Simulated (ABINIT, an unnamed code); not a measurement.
## CuCl (R3m): G0W0 on several meshes in ABINIT

Aim: the GW shift of CuCl (R3m) against the k mesh.

Method: LDA and many-body steps on it, plane waves, in ABINIT 10.8.3.

In doubt: a PseudoDojo file used here is known to give poor structures and forces, which bears on pressures, cells, forces and phonons.

### Step 1. Starting point

Symmetry: R3m, No. 160, trigonal system. Conventional cell: a = 3.834 Å, b = 3.834 Å, c = 9.206 Å, α = 90.00°, β = 90.00°, γ = 120.00°. Nearest to Cu lie 4 Cl at 2.32 to 2.38 Å. Nearest to Cl lie 4 Cu at 2.32 to 2.38 Å. Farther neighbours and most contacts between anions are not listed.

As a file:

```cif
data_structure
_symmetry_space_group_name_H-M 'P 1'
_symmetry_Int_Tables_number 1
_cell_length_a 3.7837
_cell_length_b 3.7837
_cell_length_c 3.7837
_cell_angle_alpha 60.886
_cell_angle_beta 60.886
_cell_angle_gamma 60.886
_cell_volume 39.07
loop_
_atom_site_label
_atom_site_type_symbol
_atom_site_fract_x
_atom_site_fract_y
_atom_site_fract_z
_atom_site_occupancy
Cu1 Cu 0.98729 0.98729 0.98729 1
Cl2 Cl 0.24571 0.24571 0.24571 1
```

The cell and positions are those that the Materials Project relaxed with its own functionals (PBE, PBE+U or r2SCAN), kept fixed. This is not the form that CuCl usually takes at ambient conditions.

### Step 2. Empty states on the mesh, 4×4×4 mesh, 109 bands

This step: ABINIT 10.8.3; DFT, LDA, plane waves, norm-conserving pseudopotentials.

The sums over transitions need many empty states on a uniform mesh; this step solves for them.

Input file run.abi:

```
acell 3*1.0 Angstrom
rprim 
  1.917158992637 1.106872260478 3.068559507900
  -1.917158992637 1.106872260478 3.068559507900
  -0.000000000000 -2.213744520957 3.068559507900
ntypat 2
znucl 29 17
natom 2
typat 1 2
xred 
  0.987294000000 0.987294000000 0.987294000000
  0.245706000000 0.245706000000 0.245706000000
pp_dirpath "pseudos"
pseudos "Cu.upf, Cl.upf"
ecut 38
ngkpt 4 4 4
nshiftk 1
shiftk 0 0 0
kptopt 1
chksymbreak 0
irdden 1
istwfk *1
nband 109
prtvol 0
optdriver 6
gwr_task "HDIAGO"
paral_kgb 0
occopt 1
indata_prefix "in"
outdata_prefix "out"
tmpdata_prefix "tmp"
```

Started as:

```sh
$ OMP_NUM_THREADS=1 mpirun -n 4 abinit run.abi > log
```

Numbers of over 12 decimals in the logs are rounded to 6 here.

The log of the run:

```text
.Version 10.8.3 of ABINIT. v10.8.2 released Aug 2026.

 Symmetries : space group R3 m (#160); Bravais hR (rhombohedral)
[... echo of the input left out ...]
== DATASET  1 ==================================================================
-   mpi_nproc: 4, omp_nthreads: 1 (-1 if OMP is not activated)

--- !DatasetInfo
iteration_state: {dtset: 1, }
dimensions: {natom: 2, nkpt: 13, mband: 109, nsppol: 1, nspinor: 1, nspden: 1, mpw: 2970, }
cutoff_energies: {ecut:  38.0, pawecutdg:  -1.0, }
[...]
Direct band gap semiconductor
 Fundamental gap:     0.395 (eV)
   VBM:     4.199 (eV) at k: [ 0.0000E+00,  0.0000E+00,  0.0000E+00]
   CBM:     4.594 (eV) at k: [ 0.0000E+00,  0.0000E+00,  0.0000E+00]
 Direct gap:         0.395 (eV) at k: [ 0.0000E+00,  0.0000E+00,  0.0000E+00]

== END DATASET(S) ==============================================================
================================================================================

 -outvars: echo values of variables after computation  --------
           etotal      0.0000000000E+00
            nband         109
             nkpt          13
          spgroup         160
 [... the other variables as echoed above ...]

 Calculation completed.
```

Wall time 75 s (4 MPI ranks of Arm Neoverse V1, shared host); peak memory 2.1 GiB.

Numbers from this step:

- gap: 0.3953 eV
- k of the valence top: 0, 0, 0
- k of the conduction bottom: 0, 0, 0
- least direct gap: 0.3953 eV
- k points computed: 13
- lowest point of the top converged band, above the valence top: 89.1996 eV

On this mesh the gap is 0.395 eV.

The density comes from a self-consistent run that is not shown.

### Step 3. Screening, 4×4×4 mesh, 49 bands, screening to 114.3 eV

The RPA dielectric matrix is built and inverted for each q.

This step: RPA screening on LDA, plane waves, norm-conserving pseudopotentials.

run.abi: that of step 2 with these lines changed.

```diff
@@ -20,10 +20,11 @@
 chksymbreak 0
-irdden 1
 istwfk *1
-nband 109
-prtvol 0
-optdriver 6
-gwr_task "HDIAGO"
-paral_kgb 0
 occopt 1
+irdwfk 1
+optdriver 3
+nband 49
+ecuteps 4.2
+inclvkb 2
+awtr 1
+symchi 1
 indata_prefix "in"
```

The log of the run:

```text
.Version 10.8.3 of ABINIT. v10.8.2 released Aug 2026.

 Symmetries : space group R3 m (#160); Bravais hR (rhombohedral)
[... echo of the input left out ...]
== DATASET  1 ==================================================================
-   mpi_nproc: 4, omp_nthreads: 1 (-1 if OMP is not activated)

--- !DatasetInfo
iteration_state: {dtset: 1, }
dimensions: {natom: 2, nkpt: 13, mband: 49, nsppol: 1, nspinor: 1, nspden: 1, mpw: 2970, }
cutoff_energies: {ecut:  38.0, pawecutdg:  -1.0, }
electrons: {nelect:   2.60000000E+01, charge:   0.00000000E+00, occopt:   1.00000000E+00, tsmear:   1.00000000E-02, }

 SCREENING: Calculation of the susceptibility and dielectric matrices

 Based on a program developped by R.W. Godby, V. Olevano, G. Onida, and L. Reining.
 Incorporated in ABINIT by V. Olevano, G.-M. Rignanese, and M. Torrent.
.Using double precision arithmetic ; gwpc =  8

[... cell and pseudopotentials left out ...]
--------------------------------------------------------------------------------

 ==== K-mesh for the wavefunctions ====
 Number of points in the irreducible wedge :    13
[... list of points left out ...]
 Together with  6 symmetry operations and time-reversal symmetry
 yields    64 points in the full Brillouin Zone.

 ==== Q-mesh for the screening function ====
 Number of points in the irreducible wedge :    13
[... list of points left out ...]
 Together with  6 symmetry operations and time-reversal symmetry
 yields    64 points in the full Brillouin Zone.

 setmesh: FFT mesh size selected  =    27x   27x   27
          total number of points  =        19683

 vcoul_init : cutoff-mode = AUXILIARY_FUNCTION
 q-points for optical limit:   1
     1)      0.000010    0.000020    0.000030

- screening: taking advantage of time-reversal symmetry
- Maximum band index for partially occupied states nbvw = 13
- Remaining bands to be divided among processors   nbcw = 36
- Number of bands treated by each node ~9

 Number of electrons calculated from density =   26.0000; Expected =   26.0000
 average of density, n =  0.098613
 r_s =    1.3427
 omega_plasma =   30.2917 [eV]

 calculating chi0 at frequencies [eV] :
  1    0.000000E+00    0.000000E+00
  2    0.000000E+00    3.029167E+01

--------------------------------------------------------------------------------
  q-point number  1        q = ( 0.000000, 0.000000, 0.000000) [r.l.u.]
--------------------------------------------------------------------------------
[... chi0 elements left out ...]
 For q-point:  0.000010 0.000020 0.000030
  dielectric constant =  23.7879
  dielectric constant without local fields =  24.3307

  Average fulfillment of the sum rule on Im[epsilon] for q-point    1 :     30.26  [%]
[... wings left out ...]
  q-point number  2        q = ( 0.250000, 0.000000, 0.000000) [r.l.u.]
--------------------------------------------------------------------------------
[... chi0 elements left out ...]
  Average fulfillment of the sum rule on Im[epsilon] for q-point    2 :     40.41  [%]

 [... 11 further q-points ...]
```

It took 20 s on 4 MPI ranks; peak memory 0.68 GiB; 81 s of CPU time.

Numbers from this step:

| Quantity | Value |
| --- | --- |
| ε∞ with local fields, on this mesh, along the program's q direction | 23.79 |
| the same without local fields | 24.33 |
| plasma frequency | 30.29 eV |
| plane waves in the screening matrix | 113 |

Local fields lower ε∞ by 2 %. On a Γ-centred mesh this coarse the value itself is usually too large, while a short band sum pulls it down.

### Step 4. 4×4×4

The self-energy is evaluated for the states that the input lists, and the levels follow from it, in one-shot runs by the linearised quasiparticle equation.

This step: G0W0 on LDA, plane waves, norm-conserving pseudopotentials.

run.abi: that of step 3 with these lines changed.

```diff
@@ -23,8 +23,15 @@
 irdwfk 1
-optdriver 3
+optdriver 4
 nband 49
+gwcalctyp 0
+ecutsigx 38
+symsigma 1
+nkptgw 1
+kptgw 
+  0.0000000000 0.0000000000 0.0000000000
+bdgw 
+  12 16
 ecuteps 4.2
-inclvkb 2
-awtr 1
-symchi 1
+irdscr 1
+ppmodel 1
 indata_prefix "in"
```

The log of the run:

```text
.Version 10.8.3 of ABINIT. v10.8.2 released Aug 2026.

 Symmetries : space group R3 m (#160); Bravais hR (rhombohedral)
[... echo of the input left out ...]
== DATASET  1 ==================================================================
-   mpi_nproc: 4, omp_nthreads: 1 (-1 if OMP is not activated)

--- !DatasetInfo
iteration_state: {dtset: 1, }
dimensions: {natom: 2, nkpt: 13, mband: 49, nsppol: 1, nspinor: 1, nspden: 1, mpw: 2970, }
cutoff_energies: {ecut:  38.0, pawecutdg:  -1.0, }
electrons: {nelect:   2.60000000E+01, charge:   0.00000000E+00, occopt:   1.00000000E+00, tsmear:   1.00000000E-02, }

 SIGMA: Calculation of the GW corrections

 Based on a program developped by R.W. Godby, V. Olevano, G. Onida, and L. Reining.
 Incorporated in ABINIT by V. Olevano, G.-M. Rignanese, and M. Torrent.
.Using double precision arithmetic ; gwpc =  8

[... cell and pseudopotentials left out ...]
--------------------------------------------------------------------------------

 ==== K-mesh for the wavefunctions ====
 Number of points in the irreducible wedge :    13
[... list of points left out ...]
 Together with  6 symmetry operations and time-reversal symmetry
 yields    64 points in the full Brillouin Zone.

 ==== Q-mesh for screening function ====
 Number of points in the irreducible wedge :    13
[... list of points left out ...]
 Together with  6 symmetry operations and time-reversal symmetry
 yields    64 points in the full Brillouin Zone.

 vcoul_init : cutoff-mode = AUXILIARY_FUNCTION
 q-points for optical limit:   1
     1)      0.000010    0.000020    0.000030
 setmesh: FFT mesh size selected  =    40x   40x   40
          total number of points  =        64000

 Number of electrons calculated from density =   26.0000; Expected =   26.0000
 average of density, n =  0.098613
 r_s =    1.3427
 omega_plasma =   30.2917 [eV]

 === KS Band Gaps ===
  >>>> For spin  1
   Minimum direct gap =   0.3953 [eV], located at k-point      :   0.0000  0.0000  0.0000
   Fundamental gap    =   0.3953 [eV], Top of valence bands at :   0.0000  0.0000  0.0000
                                       Bottom of conduction at :   0.0000  0.0000  0.0000
 SIGMA fundamental parameters:
 PLASMON POLE MODEL  1
 number of plane-waves for SigmaX                 2921
 number of plane-waves for SigmaC and W            113
 number of plane-waves for wavefunctions          2921
 number of bands                                    49
 number of independent spin polarizations            1
 number of spinorial components                      1
 number of k-points in IBZ                          13
 number of q-points in IBZ                          13
 number of symmetry operations                       6
 number of k-points in BZ                           64
 number of q-points in BZ                           64
 number of frequencies for dSigma/dE                 9
 frequency step for dSigma/dE [eV]                0.25
 number of omega for Sigma on real axis              0
 max omega for Sigma on real axis  [eV]           0.00
 zcut for avoiding poles [eV]                     0.10

 EPSILON^-1 parameters (SCR file):
 dimension of the eps^-1 matrix on file            113
 dimension of the eps^-1 matrix used               113
 number of plane-waves for wavefunctions          2921
 number of bands                                    49
 number of q-points in IBZ                          13
 number of frequencies                               2
 number of real frequencies                          1
 number of imag frequencies                          1

 matrix elements of self-energy operator (all in [eV])

 Perturbative Calculation

--- !SelfEnergy_ee
iteration_state: {dtset: 1, }
kpoint     : [   0.000,    0.000,    0.000, ]
spin       : 1
KS_gap     :    0.395
QP_gap     :    1.537
Delta_QP_KS:    1.142
data: !SigmaeeData |
     Band     E0 <VxcDFT>   SigX SigC(E0)      Z dSigC/dE  Sig(E)    E-E0       E
       12   4.199 -28.327 -35.313   6.421   0.739  -0.354 -28.745  -0.417   3.781
       13   4.199 -28.327 -35.313   6.421   0.739  -0.354 -28.745  -0.417   3.781
       14   4.594 -11.479  -6.850  -3.731   0.808  -0.238 -10.754   0.725   5.319
       15  10.662 -11.649  -6.002  -4.249   0.807  -0.239 -10.521   1.128  11.790
       16  10.662 -11.649  -6.002  -4.249   0.807  -0.239 -10.521   1.128  11.790

== END DATASET(S) ==============================================================
================================================================================

 -outvars: echo values of variables after computation  --------
           etotal      0.0000000000E+00
            nband          49
             nkpt          13
          spgroup         160
 [... the other variables as echoed above ...]

 Calculation completed.
```

Wall time 3.3 s (4 MPI ranks); peak memory 0.51 GiB; 13 s of CPU time.

Numbers from this step:

- G0W0 gap on the points computed: 1.538 eV
- starting gap on the mesh: 0.3953 eV
- k of the valence top: 0, 0, 0
- k of the conduction bottom: 0, 0, 0
- Z at the valence top: 0.739
- Z at the conduction bottom: 0.808
- least direct G0W0 gap on the computed points: 1.538 eV

The gap on the mesh goes from 0.40 eV to 1.54 eV, a correction of +1.14 eV.

### Step 5. Empty states on the mesh, 6×6×6 mesh, 53 bands

This step: DFT, LDA, plane waves, norm-conserving pseudopotentials.

run.abi: that of step 4 with these lines changed.

```diff
@@ -15,3 +15,3 @@
 ecut 38
-ngkpt 4 4 4
+ngkpt 6 6 6
 nshiftk 1
@@ -20,18 +20,10 @@
 chksymbreak 0
+iscf -2
+irdden 1
 istwfk *1
-occopt 1
-irdwfk 1
-optdriver 4
-nband 49
-gwcalctyp 0
-ecutsigx 38
-symsigma 1
-nkptgw 1
-kptgw 
-  0.0000000000 0.0000000000 0.0000000000
-bdgw 
-  12 16
-ecuteps 4.2
-irdscr 1
-ppmodel 1
+nband 53
+nbdbuf 4
+tolwfr 1e-09
+nstep 60
+prtvol 0
 indata_prefix "in"
```

The log of the run:

```text
.Version 10.8.3 of ABINIT. v10.8.2 released Aug 2026.

 Symmetries : space group R3 m (#160); Bravais hR (rhombohedral)
[... echo of the input left out ...]
== DATASET  1 ==================================================================
-   mpi_nproc: 4, omp_nthreads: 1 (-1 if OMP is not activated)

--- !DatasetInfo
iteration_state: {dtset: 1, }
dimensions: {natom: 2, nkpt: 32, mband: 53, nsppol: 1, nspinor: 1, nspden: 1, mpw: 2966, }
cutoff_energies: {ecut:  38.0, pawecutdg:  -1.0, }
[...]
1.31507    1.34529    1.34529    1.54843    1.61253    1.61253    1.71125    1.71125
   1.72057    1.75221    1.75221    1.76679    1.84006    1.89904    1.90656    1.90656
   1.91849    1.91849    1.92332    1.95711    1.95757
 prteigrs : prtvol=0 or 1, do not print more k-points.

== END DATASET(S) ==============================================================
================================================================================

 -outvars: echo values of variables after computation  --------
            nband          53
             nkpt          32
          spgroup         160
 [... the other variables as echoed above ...]

 Calculation completed.
```

It took 27 s on 4 MPI ranks; peak memory 0.32 GiB.

This step gave:

- gap: 0.3954 eV
- k of the valence top: 0, 0, 0
- k of the conduction bottom: 0, 0, 0
- least direct gap: 0.3954 eV
- k points computed: 32
- lowest point of the top converged band, above the valence top: 45.85 eV

On this mesh the gap is 0.395 eV.

[end of part 1 of 2]

[Paths, hosts, dates, memory and timing lines, banners, echoed tables and standing remarks are left out of the program output.]

[Logs are printed without paths, hosts, clocks, repeated set-up lines and the standing remarks that a program may print on its own settings, such as how far it seeks lower states.]

[Runs of the session that timed out or met a known fault of the program may be left out.]

[Hosts, paths, dates, database ids (printed as entryN), source tags and the programs' standing remarks are cut or masked in the printed files.]

[G0W0 gaps are taken among the corrected bands and points alone; a level outside them can change the order at an edge.]

[Where the unnamed code stands beside ABINIT at settings called matched, ABINIT's density can come from a denser mesh and the files from another edition; pairs whose starting gaps differed by over 0.03 eV were left out, so agreement reads better than it is.]
